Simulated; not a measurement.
## Bands by layer and vacuum level of bilayer MgTi2S4

Aim: the bands that angle-resolved photoemission would see on bilayer MgTi2S4, and the vacuum level.

Program: an electronic-structure code. Level of theory: DFT, LDA, plane-wave PAW, default files, scalar-relativistic. Results are calculated unless marked as measured.

### Step 1. The structure

The cell holds 14 atoms: 8 S, 4 Ti and 2 Mg. Cell: a = 3.505 Å, b = 3.506 Å, c = 37.487 Å, α = 90.0°, β = 90.0°, γ = 60.0°. It derives from MgTi2S4. How the cell was made: sheets cut from a layered crystal; 2 sheets. Regions: L1, 1 atom (1 S); L2, 1 atom (1 Ti); L3, 1 atom (1 S); rest, 11 atoms (2 Mg, 6 S and 3 Ti). Vacuum lies along c.

Coordinates:

```cif
data_structure
_symmetry_space_group_name_H-M 'P 1'
_symmetry_Int_Tables_number 1
_cell_length_a 3.5054
_cell_length_b 3.5058
_cell_length_c 37.4871
_cell_angle_alpha 90.000
_cell_angle_beta 90.000
_cell_angle_gamma 60.013
_cell_volume 399.02
loop_
_atom_site_label
_atom_site_type_symbol
_atom_site_fract_x
_atom_site_fract_y
_atom_site_fract_z
_atom_site_occupancy
S1 S 0.22774 0.56030 0.76635 1
Ti2 Ti 0.89439 0.22688 0.73276 1
S3 S 0.56042 0.89450 0.69210 1
Mg4 Mg 0.88992 0.23139 0.64871 1
S5 S 0.55311 0.90156 0.60682 1
Ti6 Ti 0.21858 0.57058 0.56645 1
S7 S 0.88545 0.23680 0.53284 1
S8 S 0.54548 0.91600 0.46726 1
Ti9 Ti 0.21237 0.58211 0.43360 1
S10 S 0.87754 0.25150 0.39324 1
Mg11 Mg 0.20664 0.58919 0.34984 1
S12 S 0.87015 0.25875 0.30793 1
Ti13 Ti 0.53649 0.92599 0.26729 1
S14 S 0.20312 0.59267 0.23372 1
```

### Step 2. Layer-resolved bands, DOS and potential

The main run: bands along the zone's path, each state's share in the top and middle regions, the DOS and the planar potential.

input.yaml

```yaml
crystal:
  lattice:
    - [3.50539937, 0.0, 0.0]
    - [1.752203677, 3.036539385, 0.0]
    - [0.0, 0.0, 37.4871140869]
  atoms:
    - { symbol: S, position: [0.2277370234, 0.5603007436, 0.7663461725] }
    - { symbol: Ti, position: [0.894387008, 0.2268750112, 0.7327581742] }
    - { symbol: S, position: [0.5604212021, 0.8944961175, 0.6920958186] }
    - { symbol: Mg, position: [0.8899165482, 0.2313943697, 0.6487092567] }
    - { symbol: S, position: [0.5531117506, 0.9015618623, 0.6068163906] }
    - { symbol: Ti, position: [0.2185803252, 0.5705847952, 0.5664509208] }
    - { symbol: S, position: [0.8854489187, 0.2368018717, 0.5328415021] }
    - { symbol: S, position: [0.5454779051, 0.9159954103, 0.46725749] }
    - { symbol: Ti, position: [0.2123744159, 0.5821084695, 0.4336023766] }
    - { symbol: S, position: [0.8775420854, 0.2514962168, 0.3932386758] }
    - { symbol: Mg, position: [0.2066407381, 0.5891867821, 0.3498382092] }
    - { symbol: S, position: [0.870149661, 0.2587470167, 0.3079323402] }
    - { symbol: Ti, position: [0.5364948259, 0.9259901186, 0.2672932195] }
    - { symbol: S, position: [0.2031167075, 0.59267392, 0.2337240511] }
kpoints:
  mp_grid: { grid: [12, 12, 1] }
scf:
  occupations: { method: fermi_dirac, width: 0.05 }
  n_extra_bands: 14
hamiltonian:
  xc: lda
  pseudopotentials: { kind: paw }
output:
  forces: true
  write_potential: true
  volumetric_format: []
  dos:
    projected: true
    de: 0.05
    e_range: [-30, 12]
    method: { smearing: { sigma: 0.15, scheme: gaussian } }
  eigenstates:
    kpoints:
      - [-0.33333333, 0.33333333, 0.0]
      - [-0.375, 0.3125, 0.0]
      - [-0.41666667, 0.29166667, 0.0]
      - [-0.45833333, 0.27083333, 0.0]
      - [0.5, 0.25, 0.0]
      - [0.45833333, 0.22916667, 0.0]
      # [... 30 more points ...]
      - [-0.375, 0.25, 0.0]
      - [-0.35416667, 0.29166667, 0.0]
    e_range: [-8.0, 4.0]
    unfold:
      supercell_matrix: [[1, 0, 0], [0, 1, 0], [0, 0, 1]]
      layers:
        axis: 3
        edges: [0.12702, 0.287697, 0.446115, 0.553955, 0.712426, 0.873049]
```

Launch:

```bash
$ dft run input.yaml --threads 8 --pin off --max-ram 20480MiB --backend cpu --events-out ev --progress --plain --runs-dir out
```

Numbers of over 12 decimals in the logs are rounded to 6 here.

Output:

```text
scf.n_extra_bands = 14 over 58 filled bands (N_el = 116.0): the run solves 72 bands
Engine: dft, aarch64-unknown-linux-gnu
Pseudopotentials: kind: paw
Pseudopotential: S, paw, valence charge 6, recommended cutoff 420 eV (normal), S.paw
Pseudopotential: Ti, paw, valence charge 12, recommended cutoff 420 eV (normal), Ti.paw
Pseudopotential: Mg, paw, valence charge 10, recommended cutoff 420 eV (normal), Mg.paw
Functional definition: SPW92
  exchange = slater_x
  correlation = pw_c
Crystal: 14 atoms, lattice volume = 399.023 Å³
Basis set: ecut = 420 eV, 7763 PW (Γ)
Bands: 72, of which v1, the nominal top of the filled ones, is band 58 counted from 1 (57 counted from 0)
Symmetry: 1 space group operations
Space group: P1 (ITA 1), of the structure as read, at distance tolerance 7.4e-5 Å
k-points: 74 of 144 (time reversal used)
Non-local potential: S, projectors of the file, l = 0: 2, l = 1: 2, l = 2: 2
Non-local potential: Ti, projectors of the file, l = 0: 3, l = 1: 2, l = 2: 3, l = 3: 1
Non-local potential: Mg, projectors of the file, l = 0: 3, l = 1: 2, l = 2: 1
PAW form: soft (Blöchl's): semilocal exchange-correlation on the pseudo side does not see the compensation charge
PAW frozen core: S, regenerated for the run's functional, and the local potential with it (the file was generated under x = pbe(κ = 0.804, μ = 0.219515), c = pbe(β = 0.066725))
PAW frozen core: Ti, regenerated for the run's functional, and the local potential with it (the file was generated under x = pbe(κ = 0.804, μ = 0.219515), c = pbe(β = 0.066725))
PAW frozen core: Mg, regenerated for the run's functional, and the local potential with it (the file was generated under x = pbe(κ = 0.804, μ = 0.219515), c = pbe(β = 0.066725))
PAW one-centre angular grid: S, 110 points (default); XC on 64 Gauss nodes
PAW one-centre angular grid: Ti, 590 points (default); XC on 64 Gauss nodes
PAW one-centre angular grid: Mg, 110 points (default); XC on 64 Gauss nodes
Initial density: superposition of atomic densities (neutral atoms: chi_scale 0, normalization atom), corrected by the library's trained network
Initial wavefunctions: pseudopotential atomic-orbital guess
Functional: x = slater, c = lda
SCF iter   1: F=—  HF=-20579.154883 eV  |F-HF|=—  |Δ(HF+E_count)|=         —  Δρ=6.49e-3  dr2=1.00e0  ethr=1.77e-3  ⟨swp⟩=8.3  Hψ=24480  notcnv=0
preconditioner: auto → LDOS  [metal: Δε(μ)=0.001 eV  Ē_g=7.089 eV  σ=0.050 eV  W_gap=0.00  n_scr=80 (ndim 8)  ℏωp=15.3 eV  f_vac=0.388  D(μ)=15.62/eV (n_scr^D=144)  β→1.0]
SCF iter   2: F=—  HF=-20579.109745 eV  |F-HF|=—  |Δ(HF+E_count)|=   4.51e-2  Δρ=2.38e-3  dr2=3.91e-2  ethr=8.62e-4  ⟨swp⟩=2.1  Hψ=6958  notcnv=0
SCF iter   3: F=—  HF=-20579.106273 eV  |F-HF|=—  |Δ(HF+E_count)|=   3.47e-3  Δρ=8.54e-4  dr2=6.56e-3  ethr=3.37e-5  ⟨swp⟩=2.0  Hψ=9966  notcnv=0
SCF iter   4: F=—  HF=-20579.105748 eV  |F-HF|=—  |Δ(HF+E_count)|=   5.25e-4  Δρ=4.89e-4  dr2=1.73e-3  ethr=5.66e-6  ⟨swp⟩=2.0  Hψ=9227  notcnv=0
SCF iter   5: F=—  HF=-20579.105400 eV  |F-HF|=—  |Δ(HF+E_count)|=   3.48e-4  Δρ=1.76e-4  dr2=3.23e-4  ethr=1.49e-6  ⟨swp⟩=2.2  Hψ=8744  notcnv=0
SCF iter   6: F=—  HF=-20579.105357 eV  |F-HF|=—  |Δ(HF+E_count)|=   4.31e-5  Δρ=5.12e-5  dr2=2.35e-5  ethr=2.79e-7  ⟨swp⟩=2.0  Hψ=7357  notcnv=0
SCF iter   7: F=—  HF=-20579.105302 eV  |F-HF|=—  |Δ(HF+E_count)|=   5.50e-5  Δρ=1.42e-5  dr2=1.49e-6  ethr=2.02e-8  ⟨swp⟩=2.5  Hψ=9964  notcnv=0
SCF iter   8: F=—  HF=-20579.105302 eV  |F-HF|=—  |Δ(HF+E_count)|=   1.69e-8  Δρ=5.38e-6  dr2=3.71e-7  ethr=1.29e-9  ⟨swp⟩=2.0  Hψ=9017  notcnv=0
SCF iter   9: F=-20579.105302 eV  HF=-20579.105302 eV  |F-HF|=5.82e-8  |Δ(HF+E_count)|=   1.00e-8  Δρ=2.20e-6  dr2=6.51e-8  ethr=8.62e-11  ⟨swp⟩=13.2  Hψ=43460  notcnv=0
SCF 1 converged in 9 iterations: F = -20579.105302 eV  dr2 = 6.51e-8
  greatest PAW one-centre occupation: 1.000 electrons in one spin orbital (limit 2), on the Mg atom at site 3 (counted from 0), in its partial waves of l = 0
NSCF: frozen V_eff on 38 k-points
WARN: The output density's exchange-correlation potential varies sharply where the density is thin. Do not read a vacuum level from v_tot or v_xc, or from such a field of the output density. On a cell that repeats whose density bears no net charge and no dipole along the vacuum's axis use v_es (v_loc + v_h of the components); under efield.dipole_correction with no amplitude use v_es + v_field, which holds any externa [...]
SCF converged after 9 iterations
Free energy (F): -20579.105302 eV
Harris-Foulkes:  -20579.105302 eV  (|F-HF|=5.82e-8)
Internal energy: -20578.983243 eV  (E = F + TS)
E sigma→0 (E₀):  -20579.044272 eV
Entropy (-TS):   -0.122059 eV (-8.719 meV/atom)
Fermi energy:    3.743518 eV
--- Per-component energies (eV) ---
  E_band       = -2080.707022
  E_kinetic    = 2112.587210
  E_local      = -131153.639412  (includes V_loc(G=0)·N_el)
  E_nonlocal   = 473.691557
  E_hartree    = 64273.879564
  E_xc         = -1223.184871
  E_vxc        = -1274.879319  (∫ρ·V_xc dr)
  E_paw        = -9088.130554  (= ΣΔE_a)
  E_vpaw       = -786.172785  (= ΣTr[D̂ρ^β])
  E_aug_tail   = 0.000424  (compensation charges beyond the density's cutoff)
  E_ewald      = 54022.982500
  E_core_change = 2.830340  (= ΣΔE_core)
  E_smearing   = -0.122059  (= −TS)
  E_closure    = -0.000000  (closes the sum)
  Σ components = -20579.105302   (vs F -20579.105302, Δ=0.00e0)
--- Forces (eV/Å), atoms counted from 1 ---
  atom   1  S     -0.00033254     0.00300247     0.12046484
  atom   2  Ti     0.00029778     0.00319243     0.12338187
  atom   3  S     -0.00211456    -0.00400696     0.03613301
  atom   4  Mg     0.00008167     0.00213595     0.00729305
  atom   5  S      0.00258363     0.01283320    -0.00928790
  atom   6  Ti    -0.00057311    -0.00618993     0.00045113
  atom   7  S     -0.00032098    -0.00158543    -0.01520484
  atom   8  S      0.00006588     0.00022046     0.00840341
  atom   9  Ti     0.00053787     0.00948422     0.02070621
  atom  10  S     -0.00232843    -0.01454715    -0.00101349
  atom  11  Mg     0.00008281    -0.00328225    -0.01939166
  atom  12  S      0.00228009     0.00346324    -0.04069321
  atom  13  Ti    -0.00017674    -0.00081773    -0.11080514
  atom  14  S     -0.00005271    -0.00394720    -0.12036192
  max |Σ_I F_I| component: 7.54e-5 eV/Å
--- Band table (eV; the first three rows and the last of 74) ---
  k-point 0: bands = [... 54 lower, 2.2263, 2.2310, 3.7084, 3.7124, 3.7269, 3.7285, 3.7672, 3.7699, ... 10 higher]
  k-point 1: bands = [... 54 lower, 2.0478, 2.2488, 3.7380, 3.7598, 3.7945, 3.8128, 3.8783, 3.8962, ... 10 higher]
  k-point 2: bands = [... 54 lower, 1.9286, 2.2338, 3.6714, 3.6910, 3.7484, 3.7736, 4.1744, 4.1916, ... 10 higher]
  k-point 73: bands = [... 54 lower, 1.1235, 1.2575, 3.1938, 3.3955, 3.4258, 3.6044, 4.7602, 4.7621, ... 10 higher]
```

Run time: 64 s. Hardware: 8 threads of Arm Neoverse V2, shared host; peak memory 2.5 GiB; 8.4 min of CPU time.

Numbers from this step:

| Quantity | Value |
| --- | --- |
| free energy | -20579.1053 eV |
| energy at zero smearing | -20579.0443 eV |
| smearing term TS | 0.1221 eV |
| Fermi energy | 3.744 eV |
| symmetry operations | 1 |
| zero of energy | Fermi level |
| share of occupied states in no projected shell | 0.0141 of the occupied states in the window |
| DOS at the Fermi level | 14.41 states/eV/cell |
| work function, upper face | 5.569 eV |
| work function, lower face | 5.569 eV |

A(k,E), total over k along the path and E. Zero: Fermi level.

Values in eV⁻¹, 12 rows by 16 columns, each cell a mean:
```
5.1 5.8 5.7 5.0 3.9 3.0 2.1 2.5 3.3 3.8 4.8 6.7 8.3 8.3 6.9 5.1
9.2 7.8 6.6 6.7 7.9 7.5 6.3 6.7 7.3 6.5 5.1 3.7 2.8 3.7 6.8 9.1
1.3 1.8 2.8 3.1 2.9 4.0 6.0 5.2 4.0 4.1 4.1 3.9 3.9 3.6 2.2 1.3
0.5 0.6 0.7 0.9 1.2 1.8 2.9 2.3 1.6 1.1 1.0 1.0 1.0 0.7 0.6 0.5
0.8 0.9 1.6 2.7 3.6 6.3 7.9 7.7 5.2 3.6 2.3 1.3 1.1 1.0 0.8 0.8
4.6 5.0 5.2 5.5 5.9 5.4 3.0 3.7 5.5 5.6 6.6 6.7 6.3 5.6 4.9 4.6
5.3 5.1 4.6 4.3 5.8 4.9 5.8 5.3 5.6 5.5 4.7 5.3 5.8 5.8 5.5 5.3
4.0 4.0 5.3 6.4 5.2 5.5 4.9 5.2 5.1 4.9 5.2 5.2 5.2 5.2 4.1 4.0
4.1 5.2 5.2 4.8 4.5 2.4 1.7 1.9 3.3 4.7 3.6 3.1 3.0 3.9 5.2 4.2
6.8 5.7 4.3 2.9 1.3 1.2 1.3 1.3 1.1 2.1 3.6 2.9 2.8 2.9 4.6 6.7
3.4 2.9 2.7 2.2 1.8 1.3 1.0 1.1 1.5 2.0 2.8 3.2 2.9 2.9 3.0 3.4
0.6 0.7 0.5 0.5 0.7 1.2 1.5 1.4 1.0 0.6 0.6 1.7 2.2 2.1 1.3 0.6
```
Columns: k along the path (Å⁻¹) from 0 to 2.83; rows upwards: E (eV) from -7.7 to 1.61.

A(k,E), top over k along the path and E. Zero: Fermi level.

Ten even steps from '0' (0.03 eV⁻¹) to '9' (2.40 eV⁻¹), each cell a mean:
```
334444321110000111223445544433
566555544432112344566788888765
987665555555455676543322224689
344444567899998754322111134443
001122221224443333444444432100
000000000001111001111111100000
000000000001111000000000000000
000000011124543211100000000000
000012222454335443221000000000
222233345442223445555433322222
555555543322222332345666666555
456653223222222242122344566654
554333354345664346544333223455
222234532233223322443222222222
443333222210001222122222223344
112221222111111122212111222211
111101100011111100110111111111
111110000000000000001000011111
000000000000000000001110001000
000000000000000000000000000000
000000000000000000000000000000
000000000000000000000000000000
```
Columns: k along the path (Å⁻¹) from 0 to 2.83; rows upwards: E (eV) from -7.7 to 1.61.

A(k,E), middle over k along the path and E. Zero: Fermi level.

Values in eV⁻¹, 12 rows by 16 columns, each cell a mean:
```
0.39 0.43 0.47 0.52 0.50 0.52 0.42 0.47 0.48 0.42 0.41 0.46 0.51 0.55 0.49 0.39
0.81 0.77 0.73 0.76 0.92 0.89 0.74 0.79 0.87 0.69 0.47 0.32 0.26 0.38 0.64 0.80
0.13 0.19 0.28 0.35 0.36 0.48 0.69 0.61 0.50 0.57 0.65 0.68 0.68 0.57 0.28 0.14
0.08 0.09 0.11 0.16 0.26 0.37 0.56 0.47 0.33 0.21 0.18 0.19 0.20 0.14 0.09 0.08
0.21 0.23 0.43 0.69 0.85 1.37 1.70 1.65 1.16 0.85 0.57 0.35 0.31 0.25 0.22 0.21
1.48 1.63 1.60 1.58 1.56 1.16 0.47 0.69 1.32 1.51 1.78 1.82 1.74 1.64 1.60 1.48
0.99 1.06 1.22 1.08 1.03 0.70 0.80 0.73 0.89 1.00 0.91 1.02 1.14 1.36 1.15 1.00
1.22 1.08 0.79 0.81 0.63 0.66 0.72 0.72 0.57 0.74 0.65 0.68 0.66 0.65 1.00 1.22
1.28 1.13 1.05 0.78 0.52 0.34 0.22 0.25 0.43 0.60 0.95 0.90 0.84 0.92 1.08 1.28
0.42 0.43 0.34 0.28 0.24 0.24 0.25 0.25 0.24 0.27 0.30 0.38 0.47 0.45 0.43 0.42
0.13 0.12 0.11 0.10 0.11 0.09 0.08 0.09 0.10 0.11 0.14 0.22 0.23 0.21 0.17 0.13
0.04 0.04 0.04 0.03 0.05 0.09 0.11 0.11 0.07 0.04 0.04 0.07 0.10 0.09 0.06 0.04
```
Columns: k along the path (Å⁻¹) from 0 to 2.83; rows upwards: E (eV) from -7.7 to 1.61.

Peaks of A(k,E) at the labelled points: for each region the eleven nearest the zero at most, each over 6 % of that point's highest, and the highest may be left out; weight and spread sum the levels within three half widths or 0.3 eV, so near peaks share levels. Peaks of the spectral function, the first 40 of 71 rows:

```csv
point,weight on,E (eV),A (1/eV),weight near the peak,rms spread of levels (eV)
K,total,-6.22,5.766,8,0.315
K,total,-5.74,9.253,8,0.232
K,total,-4.84,4.878,4,0.195
K,total,-4.46,5.169,5,0.254
K,total,-3.54,7.516,5,0.163
K,total,-2.74,7.084,5,0.166
K,total,0.6,14.51,12,0.178
K,top,-5.74,0.608,0.445,0.197
K,top,-4.46,1.405,0.907,0.136
K,top,-3.52,2.041,1.196,0.04
K,top,-2.76,1.639,0.945,0.042
K,top,0.58,2.845,2.409,0.186
K,middle,-5.72,0.53,0.309,0.19
K,middle,-4.86,2.252,1.446,0.128
K,middle,-4.22,1.669,0.985,0.103
K,middle,-3.12,1.76,2.155,0.259
K,middle,-2.7,2.207,2.038,0.215
K,middle,0.58,1.244,0.999,0.171
Γ,total,-7.08,2.75,2,0.094
Γ,total,-5.6,2.104,2,0.265
Γ,total,-5.08,2.265,2,0.265
Γ,total,-3.8,13.14,9,0.071
Γ,total,-2.98,3.027,1,0
Γ,total,-1.58,10.67,9,0.147
Γ,total,0,13.39,9,0.144
Γ,top,-7.04,0.238,0.163,0.093
Γ,top,-5.6,0.322,0.343,0.263
Γ,top,-5.08,0.402,0.343,0.263
Γ,top,-3.72,2.084,1.354,0.059
Γ,top,-2.98,0.634,0.25,0
Γ,top,-2.34,0.619,0.534,0.263
Γ,top,-1.56,1.536,1.111,0.131
Γ,top,0.02,3.011,2.413,0.246
Γ,top,0.58,1.325,2.493,0.271
Γ,middle,-7.14,0.204,0.13,0.084
Γ,middle,-5.6,0.44,0.322,0.231
Γ,middle,-5.1,0.249,0.322,0.231
Γ,middle,-3.82,1.922,1.288,0.065
Γ,middle,-2.98,0.412,0.119,0
Γ,middle,-1.8,2.171,2.123,0.206
```

The DOS has structure finer than the step of the table below, so its rows give means over 1 eV, whole bins alone (the curve runs from -17.1 to 1.38 eV). Peaks (eV: height): total -3.9: 14.1, -2.7: 18.3, 0.1: 14.3, 1.1: 21.3; S 3p -6.0: 8.35, -4.9: 8.67, -3.9: 10.3, -2.7: 13.7; Ti 3d -3.8: 3.52, -2.6: 3.54, 0.1: 11.3, 1.1: 18.5; S 3s -14.0: 6.43, -13.5: 6.02, -12.4: 11.0; Ti 4s -14.5: 0.679, -12.6: 0.608, -6.0: 0.454, -5.0: 0.409.

* holds the states left over by the projection beside any projected weight of its own, shared among the starred shells. Table of DOS by E, zero at the Fermi level; means over each step; 7 of 8 lines; values in states/eV/cell:

```csv
E (eV),total,S 3p,Ti 3d,S 3s,Ti 4s,Ti 4p*,Mg 3s
-16,0.00230,1.7e-5,0,0.00130,4.9e-4,5.1e-6,4.7e-4
-15,1.68,0.0231,0.0163,1.10,0.304,0.00566,0.225
-14,5.64,0.0869,0.206,4.71,0.459,0.0217,0.137
-13,5.98,0.0986,0.358,5.07,0.382,0.0357,0.0250
-12,2.69,0.0415,0.215,2.33,0.0872,0.0185,0.00128
-11,0,0,0,0,0,0,0
-10,0,0,0,0,0,0,0
-9,0,0,0,0,0,0,0
-8,0.00856,0.00619,5.6e-4,9.4e-5,5.8e-4,6.1e-5,0.00106
-7,4.02,2.87,0.330,0.135,0.161,0.0311,0.485
-6,6.18,5.03,0.532,0.114,0.303,0.0857,0.0782
-5,8.53,6.57,1.24,0.197,0.288,0.132,0.0549
-4,11.9,8.95,2.52,0.104,0.104,0.150,0.0214
-3,12.1,9.15,2.27,0.236,0.162,0.201,0.0505
-2,5.03,3.98,0.844,0.0715,0.0257,0.0700,0.0128
-1,0.329,0.174,0.133,0.00339,0.00218,0.00926,0.00203
0,10.2,1.28,7.88,0.130,0.0898,0.368,0.248
```

This run's widths, added to any smearing of the DOS itself: Gaussian 0.2 eV, Lorentzian 0.2 eV plus 0.03 an eV of depth. Intensity against binding energy, zero at the Fermi level; values in % of the maximum within 13 eV:

```csv
binding energy (eV),21.2 eV,60 eV,900 eV,1486.7 eV,5414.7 eV
-1,1.43,2.22,0.939,0.617,0.290
0,33.5,75.0,15.4,8.66,3.23
1,5.29,6.51,3.44,2.18,0.813
2,36.5,32.1,24.7,15.5,4.77
3,83.7,84.6,55.5,34.9,11.7
4,82.1,81.5,53.9,33.3,9.78
5,55.1,43.9,42.3,28.1,11.0
6,40.2,24.5,32.9,22.3,8.96
7,19.9,12.2,18.8,13.6,6.93
8,2.50,2.09,2.93,2.30,1.51
9,1.06,1.40,2.17,1.92,1.61
10,0.631,1.63,2.89,2.77,2.61
11,0.429,3.27,6.17,6.11,6.02
12,-,21.4,37.3,37.0,36.4
13,-,33.4,73.6,74.9,76.6
14,-,17.4,66.2,69.4,73.5
15,-,5.60,23.0,24.2,25.8
16,-,1.46,4.81,4.99,5.23
17,-,0.733,2.09,2.14,2.21
```

Maxima picked by a test of local sharpness, so broad peaks and shoulders can be missing; peaks within 0.45 eV of a curve's cut are left out. Valence peaks, by row:

```csv
photon energy (eV),binding energy (eV),height (% of the maximum within 13 eV),main shell,its share (%)
21.2,5.95,40.69,S 3p,88.55
21.2,3.8,87.49,S 3p,76.64
21.2,2.7,100,S 3p,81.92
21.2,0.15,44.53,Ti 3d,78.49
60,12.55,54.83,S 3s,82.64
60,5.95,24.79,S 3p,48.78
60,3.75,91.47,Ti 3d,62.37
60,2.75,97.7,S 3p,50.05
60,0.15,100,Ti 3d,93.46
900,13.65,67.75,S 3s,96.56
900,12.55,100,S 3s,96.95
900,6.65,25.3,S 3p,74.48
900,5.95,33.34,S 3p,83.37
900,3.8,56.52,S 3p,83.78
900,2.7,67.45,S 3p,82.08
900,0.15,20.38,Ti 3d,54.91
1487,13.7,70.83,S 3s,97.12
1487,12.55,100,S 3s,97.68
1487,6.65,17.99,S 3p,66.65
1487,5.95,22.54,S 3p,78.32
1487,4.8,29.63,S 3p,77.32
1487,3.8,34.81,S 3p,84.09
1487,2.7,42.68,S 3p,79.21
1487,0.15,11.47,Ti 3d,41.02
5415,13.8,74.62,S 3s,97.14
5415,12.6,100,S 3s,97.93
5415,6.7,8.773,S 3s,38.95
5415,5.95,9.027,S 3p,47.74
5415,4.85,11.39,S 3p,48.11
5415,3.7,10.29,S 3p,66.14
5415,2.7,14.73,S 3p,53.55
5415,0.15,4.259,S 3s,46.34
```

The planar mean, electrostatic potential oscillates, so the rows of the table below give means over windows of 1.61 Å about each position, cut where the curve ends. Its maxima inside the range that stand out by 2 % of the span (Å: eV): 10.8: -5.34, 12.3: -3.72, 13.9: -3.06, 15.5: -5.42, 18.7: 3.76, 22.0: -5.54, 23.6: -3.63, 25.0: -3.18, 26.7: -5.21. Its minima: 10.0: -9.06, 11.4: -7.51, 13.2: -10.4, 14.8: -7.34, 16.3: -9.06, 21.2: -9.10, 22.7: -7.56, 24.3: -10.6, 26.1: -7.31, 27.5: -9.04.

From the Fermi level. Planar mean, electrostatic potential against z; means over each step:

```csv
z (Å),"planar mean, electrostatic potential (eV)"
0.81,5.57
2.42,5.57
4.02,5.57
5.63,5.56
7.24,4.65
8.85,-5.86
10.46,-7.37
12.07,-6.16
13.68,-6.55
15.29,-6.83
16.90,-7.82
18.51,0.846
20.12,-6.24
21.73,-7.39
23.34,-6.26
24.95,-6.45
26.56,-6.83
28.17,-7.65
29.78,2.40
31.39,5.55
33.00,5.57
34.61,5.57
36.22,5.57
```

(Part 1 of 2 ends here.)

[Logs are printed without paths, hosts, clocks, repeated set-up lines and the standing remarks that a program may print on its own settings, such as how far it seeks lower states.]

[Hosts, paths, dates, database ids (printed as entryN), source tags and the programs' standing remarks are cut or masked in the printed files.]

[Maps of the electrostatic potential energy from the program leave out the sawtooth potential of an applied field or a dipole correction, so their vacuum need not be flat; work functions include it.]
